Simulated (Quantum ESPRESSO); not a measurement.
**FeP: magnetism against biaxial strain**

Aim: follow moments and order energies of FeP with biaxial strain.

Program: Quantum ESPRESSO 7.5. Level of theory: PBE; plane waves with GBRV 1.5 PBE potentials, no spin-orbit coupling. Results are calculated unless marked as measured.

**1. The starting structure**

Symmetry: Pnma, No. 62, orthorhombic system. Conventional cell: a = 5.187 Å, b = 3.093 Å, c = 5.793 Å, α = 90.00°, β = 90.00°, γ = 90.00°. Nearest to Fe lie 6 P at 2.26 to 2.35 Å. Nearest to P lie 6 Fe at 2.26 to 2.35 Å. Farther neighbours are not listed.

The cell comes from the Crystallography Open Database.

**2. Biaxial 0.96, ferro ++++**

Lengths in the Cartesian xy plane scale by the factor; z is kept. Atoms keep their fractional places. Seeded atoms are those given a starting moment.

Contents of pw.in:

```
&CONTROL
  calculation = 'scf'
  prefix = 'pwscf'
  outdir = './tmp'
  pseudo_dir = './pseudo'
  disk_io = 'nowf'
  tprnfor = .true.
  tstress = .true.
/
&SYSTEM
  ibrav = 0
  nat = 8
  ntyp = 2
  ecutwfc = 40
  ecutrho = 280
  nbnd = 60
  occupations = 'smearing'
  smearing = 'fd'
  degauss = 0.00367493
  nspin = 2
  starting_magnetization(1) = 0.175
  starting_magnetization(2) = 0
/
&ELECTRONS
  conv_thr = 1.6d-08
  electron_maxstep = 150
  mixing_beta = 0.3
/
ATOMIC_SPECIES
Fe     55.8450 fe_pbe_v1.5.uspp.F.UPF
P      30.9738 p_pbe_v1.5.uspp.F.UPF
CELL_PARAMETERS angstrom
   4.9795200000    0.0000000000    0.0000000000
   0.0000000000    2.9692800000    0.0000000000
   0.0000000000    0.0000000000    5.7930000000
ATOMIC_POSITIONS crystal
Fe      0.9950000000    0.7500000000    0.2000000000
Fe      0.0050000000    0.2500000000    0.8000000000
Fe      0.5050000000    0.2500000000    0.7000000000
Fe      0.4950000000    0.7500000000    0.3000000000
P       0.8100000000    0.7500000000    0.5700000000
P       0.1900000000    0.2500000000    0.4300000000
P       0.6900000000    0.2500000000    0.0700000000
P       0.3100000000    0.7500000000    0.9300000000
K_POINTS automatic
6 10 6 0 0 0
```

Command:

```console
$ OMP_NUM_THREADS=1 mpirun -n 4 pw.x -nk 4 -in pw.in > pw.out
```

Output:

```text
Program PWSCF v.7.5 starts

     Message from routine setup:
     using ibrav=0 with symmetry is DISCOURAGED, use correct ibrav instead

     K-points division:     npool     =       4
     Subspace diagonalization in iterative solution of the eigenvalue problem:

     bravais-lattice index     =            0
     lattice parameter (alat)  =       9.4099  a.u.
     unit-cell volume          =     578.0145 (a.u.)^3
     number of atoms/cell      =            8
     number of atomic types    =            2
     number of electrons       =        84.00
     number of Kohn-Sham states=           60
     kinetic-energy cutoff     =      40.0000  Ry
     charge density cutoff     =     280.0000  Ry
     scf convergence threshold =      1.6E-08
     mixing beta               =       0.3000
     number of iterations used =            8  plain     mixing
     Exchange-correlation=  SLA  PW   PBX  PBC
                           (   1   4   3   4   0   0   0)

     celldm(1)=   9.409929  celldm(2)=   0.000000  celldm(3)=   0.000000
     celldm(4)=   0.000000  celldm(5)=   0.000000  celldm(6)=   0.000000

     crystal axes: (cart. coord. in units of alat)
               a(1) = (   1.000000   0.000000   0.000000 )
               a(2) = (   0.000000   0.596298   0.000000 )
               a(3) = (   0.000000   0.000000   1.163365 )

     reciprocal axes: (cart. coord. in units 2 pi/alat)
               b(1) = (  1.000000  0.000000  0.000000 )
               b(2) = (  0.000000  1.677013  0.000000 )
               b(3) = (  0.000000  0.000000  0.859575 )

     PseudoPot. # 1 for Fe read from file:
     fe_pbe_v1.5.uspp.F.UPF
     Pseudo is Ultrasoft + core correction, Zval = 16.0

     PseudoPot. # 2 for P  read from file:
     p_pbe_v1.5.uspp.F.UPF
     Pseudo is Ultrasoft + core correction, Zval =  5.0

     atomic species   valence    mass     pseudopotential
     Fe               16.00    55.84500     Fe( 1.00)
     P                 5.00    30.97380     P ( 1.00)

     Starting magnetic structure
     atomic species   magnetization
     Fe              0.175
     P               0.000

      8 Sym. Ops., with inversion, found ( 6 have fractional translation)

   Cartesian axes

     site n.     atom                  positions (alat units)
         1        Fe     tau(   1) = (   0.9950000   0.4472238   0.2326730  )
         2        Fe     tau(   2) = (   0.0050000   0.1490746   0.9306921  )
         3        Fe     tau(   3) = (   0.5050000   0.1490746   0.8143556  )
         4        Fe     tau(   4) = (   0.4950000   0.4472238   0.3490095  )
         5        P      tau(   5) = (   0.8100000   0.4472238   0.6631181  )
         6        P      tau(   6) = (   0.1900000   0.1490746   0.5002470  )
         7        P      tau(   7) = (   0.6900000   0.1490746   0.0814356  )
         8        P      tau(   8) = (   0.3100000   0.4472238   1.0819296  )

     number of k points=    96  Fermi-Dirac smearing, width (Ry)=  0.0037
                       cart. coord. in units 2pi/alat
        k(    1) = (   0.0000000   0.0000000   0.0000000), wk =   0.0027778
        k(    2) = (   0.0000000   0.0000000   0.1432626), wk =   0.0055556
        k(    3) = (   0.0000000   0.0000000   0.2865251), wk =   0.0055556
        k(    4) = (   0.0000000   0.0000000  -0.4297877), wk =   0.0027778
        k(    5) = (   0.0000000   0.1677013   0.0000000), wk =   0.0055556
        [... 91 further k-points ...]

     Dense  grid:    45677 G-vectors     FFT dimensions: (  54,  30,  60)

     Smooth grid:    19703 G-vectors     FFT dimensions: (  40,  24,  48)

     Check: negative core charge=   -0.000036
     Generating pointlists ...
     new r_m :   0.1835 (alat units)  1.7267 (a.u.) for type    1
     new r_m :   0.1835 (alat units)  1.7267 (a.u.) for type    2

     Initial potential from superposition of free atoms

     starting charge      79.9993, renormalised to      84.0000
     Starting wfcs are   68 randomized atomic wfcs

     Self-consistent Calculation

     iteration #  1     ecut=    40.00 Ry     beta= 0.30
     Davidson diagonalization with overlap
     ethr =  1.00E-02,  avg # of iterations =  5.0

     total energy              =   -1061.82569365 Ry
     estimated scf accuracy    <       6.40766410 Ry

     total magnetization       =     5.14 Bohr mag/cell
     absolute magnetization    =     6.44 Bohr mag/cell

     iteration #  2     ecut=    40.00 Ry     beta= 0.30
     Davidson diagonalization with overlap
     ethr =  7.63E-03,  avg # of iterations =  2.1

     total energy              =   -1063.05456604 Ry
     estimated scf accuracy    <       5.47837202 Ry

     total magnetization       =     3.03 Bohr mag/cell
     absolute magnetization    =     4.71 Bohr mag/cell

     [... further iterations left out ...]

     iteration # 14     ecut=    40.00 Ry     beta= 0.30
     Davidson diagonalization with overlap
     ethr =  2.73E-10,  avg # of iterations =  2.8

     total energy              =   -1063.79026128 Ry
     estimated scf accuracy    <       0.00000004 Ry

     total magnetization       =     1.36 Bohr mag/cell
     absolute magnetization    =     1.65 Bohr mag/cell

     iteration # 15     ecut=    40.00 Ry     beta= 0.30
     Davidson diagonalization with overlap
     ethr =  5.03E-11,  avg # of iterations =  2.7

     Magnetic moment per site  (integrated on atomic sphere of radius R)
     atom   1 (R=0.183)  charge= 14.0423  magn=  0.3625
     atom   2 (R=0.183)  charge= 14.0423  magn=  0.3625
     atom   3 (R=0.183)  charge= 14.0423  magn=  0.3625
     atom   4 (R=0.183)  charge= 14.0423  magn=  0.3625
     atom   5 (R=0.183)  charge=  2.5803  magn= -0.0168
     atom   6 (R=0.183)  charge=  2.5803  magn= -0.0168
     atom   7 (R=0.183)  charge=  2.5803  magn= -0.0168
     atom   8 (R=0.183)  charge=  2.5803  magn= -0.0168

     End of self-consistent calculation

     Number of k-points >= 100: set verbosity='high' to print the bands.

     the Fermi energy is    17.7640 ev

!    total energy              =   -1063.79026134 Ry
     estimated scf accuracy    <          4.3E-09 Ry
     smearing contrib. (-TS)   =      -0.00205190 Ry
     internal energy E=F+TS    =   -1063.78820943 Ry

     The total energy is F=E-TS. E is the sum of the following terms:
     one-electron contribution =    -565.13274754 Ry
     hartree contribution      =     336.60363467 Ry
     xc contribution           =    -141.76572015 Ry
     ewald contribution        =    -693.49337641 Ry

     total magnetization       =     1.36 Bohr mag/cell
     absolute magnetization    =     1.65 Bohr mag/cell

     convergence has been achieved in  15 iterations

     Forces acting on atoms (cartesian axes, Ry/au):

     atom    1 type  1   force =     0.00840172   -0.00000000    0.00371630
     atom    2 type  1   force =    -0.00840172   -0.00000000   -0.00371630
     atom    3 type  1   force =    -0.00840172    0.00000000    0.00371630
     atom    4 type  1   force =     0.00840172    0.00000000   -0.00371630
     atom    5 type  2   force =     0.00360053    0.00000000   -0.01770370
     atom    6 type  2   force =    -0.00360053    0.00000000    0.01770370
     atom    7 type  2   force =    -0.00360053    0.00000000   -0.01770370
     atom    8 type  2   force =     0.00360053    0.00000000    0.01770370

     Total force =     0.040536     Total SCF correction =     0.000048

     Computing stress (Cartesian axis) and pressure

          total   stress  (Ry/bohr**3)                   (kbar)     P=      131.55
   0.00134771   0.00000000   0.00000000          198.25        0.00        0.00
   0.00000000   0.00096173   0.00000000            0.00      141.48        0.00
   0.00000000   0.00000000   0.00037337            0.00        0.00       54.92

=------------------------------------------------------------------------------=
   JOB DONE.
=------------------------------------------------------------------------------=
```

Elapsed: 3.9 min, on 4 MPI ranks of Arm Neoverse V1, shared host; peak memory 0.9 GiB; 15 min of CPU time.

Spin moment in the atom's sphere by atom:

```tsv
atom	spin moment in the atom's sphere (μB)
Fe1	0.362
Fe2	0.362
Fe3	0.362
Fe4	0.362
P5	-0.017
P6	-0.017
P7	-0.017
P8	-0.017
```

This step gave:

| Item | Value |
| --- | --- |
| smearing term TS | 0.02792 eV |
| pressure | 13.16 GPa |
| magnetization | 1.364 μB |
| absolute magnetization | 1.654 μB |
| final state | ferromagnetic |

**3. Biaxial 0.96, antiferro ++--**

pw.in, as its differences from that of step 2:

```diff
@@ -12,6 +12,6 @@
   nat = 8
-  ntyp = 2
+  ntyp = 3
   ecutwfc = 40
   ecutrho = 280
-  nbnd = 60
+  nbnd = 55
   occupations = 'smearing'
@@ -21,3 +21,4 @@
   starting_magnetization(1) = 0.175
-  starting_magnetization(2) = 0
+  starting_magnetization(2) = -0.175
+  starting_magnetization(3) = 0
 /
@@ -29,3 +30,4 @@
 ATOMIC_SPECIES
-Fe     55.8450 fe_pbe_v1.5.uspp.F.UPF
+Fe1    55.8450 fe_pbe_v1.5.uspp.F.UPF
+Fe2    55.8450 fe_pbe_v1.5.uspp.F.UPF
 P      30.9738 p_pbe_v1.5.uspp.F.UPF
@@ -36,6 +38,6 @@
 ATOMIC_POSITIONS crystal
-Fe      0.9950000000    0.7500000000    0.2000000000
-Fe      0.0050000000    0.2500000000    0.8000000000
-Fe      0.5050000000    0.2500000000    0.7000000000
-Fe      0.4950000000    0.7500000000    0.3000000000
+Fe1     0.9950000000    0.7500000000    0.2000000000
+Fe1     0.0050000000    0.2500000000    0.8000000000
+Fe2     0.5050000000    0.2500000000    0.7000000000
+Fe2     0.4950000000    0.7500000000    0.3000000000
 P       0.8100000000    0.7500000000    0.5700000000
```

Output:

```text
     [... lines left out ...]
Program PWSCF v.7.5 starts
     [... lines left out ...]
     number of atoms/cell      =            8
     [... lines left out ...]
     number of electrons       =        84.00
     number of Kohn-Sham states=           55
     kinetic-energy cutoff     =      40.0000  Ry
     charge density cutoff     =     280.0000  Ry
     scf convergence threshold =      1.6E-08
     [... lines left out ...]
      4 Sym. Ops., with inversion, found ( 2 have fractional translation)
     [... lines left out ...]
     number of k points=   120  Fermi-Dirac smearing, width (Ry)=  0.0037
     [... lines left out ...]
     iteration # 16     ecut=    40.00 Ry     beta= 0.30
     [... lines left out ...]
     Magnetic moment per site  (integrated on atomic sphere of radius R)
     atom   1 (R=0.183)  charge= 14.0415  magn=  0.4948
     atom   2 (R=0.183)  charge= 14.0415  magn=  0.4948
     atom   3 (R=0.183)  charge= 14.0415  magn= -0.4948
     atom   4 (R=0.183)  charge= 14.0415  magn= -0.4948
     atom   5 (R=0.183)  charge=  2.5810  magn= -0.0016
     atom   6 (R=0.183)  charge=  2.5810  magn= -0.0016
     atom   7 (R=0.183)  charge=  2.5810  magn=  0.0016
     atom   8 (R=0.183)  charge=  2.5810  magn=  0.0016
     [... lines left out ...]
     the Fermi energy is    17.7619 ev
!    total energy              =   -1063.79222247 Ry
     estimated scf accuracy    <       0.00000001 Ry
     smearing contrib. (-TS)   =      -0.00163374 Ry
     [... lines left out ...]
     total magnetization       =     0.00 Bohr mag/cell
     absolute magnetization    =     2.21 Bohr mag/cell
     convergence has been achieved in  16 iterations
     [... lines left out ...]
     Total force =     0.039523     Total SCF correction =     0.000131
     [... lines left out ...]
          total   stress  (Ry/bohr**3)                   (kbar)     P=      135.71
     [... lines left out ...]
```

It took 4.8 min on 4 MPI ranks; peak memory 0.95 GiB; 19 min of CPU time.

Spin moment in the atom's sphere by atom:

```tsv
atom	spin moment in the atom's sphere (μB)
Fe1	0.495
Fe2	0.495
Fe3	-0.495
Fe4	-0.495
P5	-0.002
P6	-0.002
P7	0.002
P8	0.002
```

Read from the output:

```
smearing term TS       : 0.02223 eV
pressure               : 13.57 GPa
magnetization          : 0 μB
absolute magnetization : 2.21 μB
final state            : antiferromagnetic
```

[end of part 1 of 2]

[Logs and program files are shortened in this print: banners, set-up blocks, solver, clock and traceback lines can be left out without a mark of their own.]

[Logs are printed without paths, hosts, clocks, repeated set-up lines and the standing remarks that a program may print on its own settings, such as how far it seeks lower states.]

[Hosts, paths, dates, database ids (printed as entryN), source tags and the programs' standing remarks are cut or masked in the printed files.]

[Where a cell is said to come from a database of computed structures, the database is the Materials Project.]
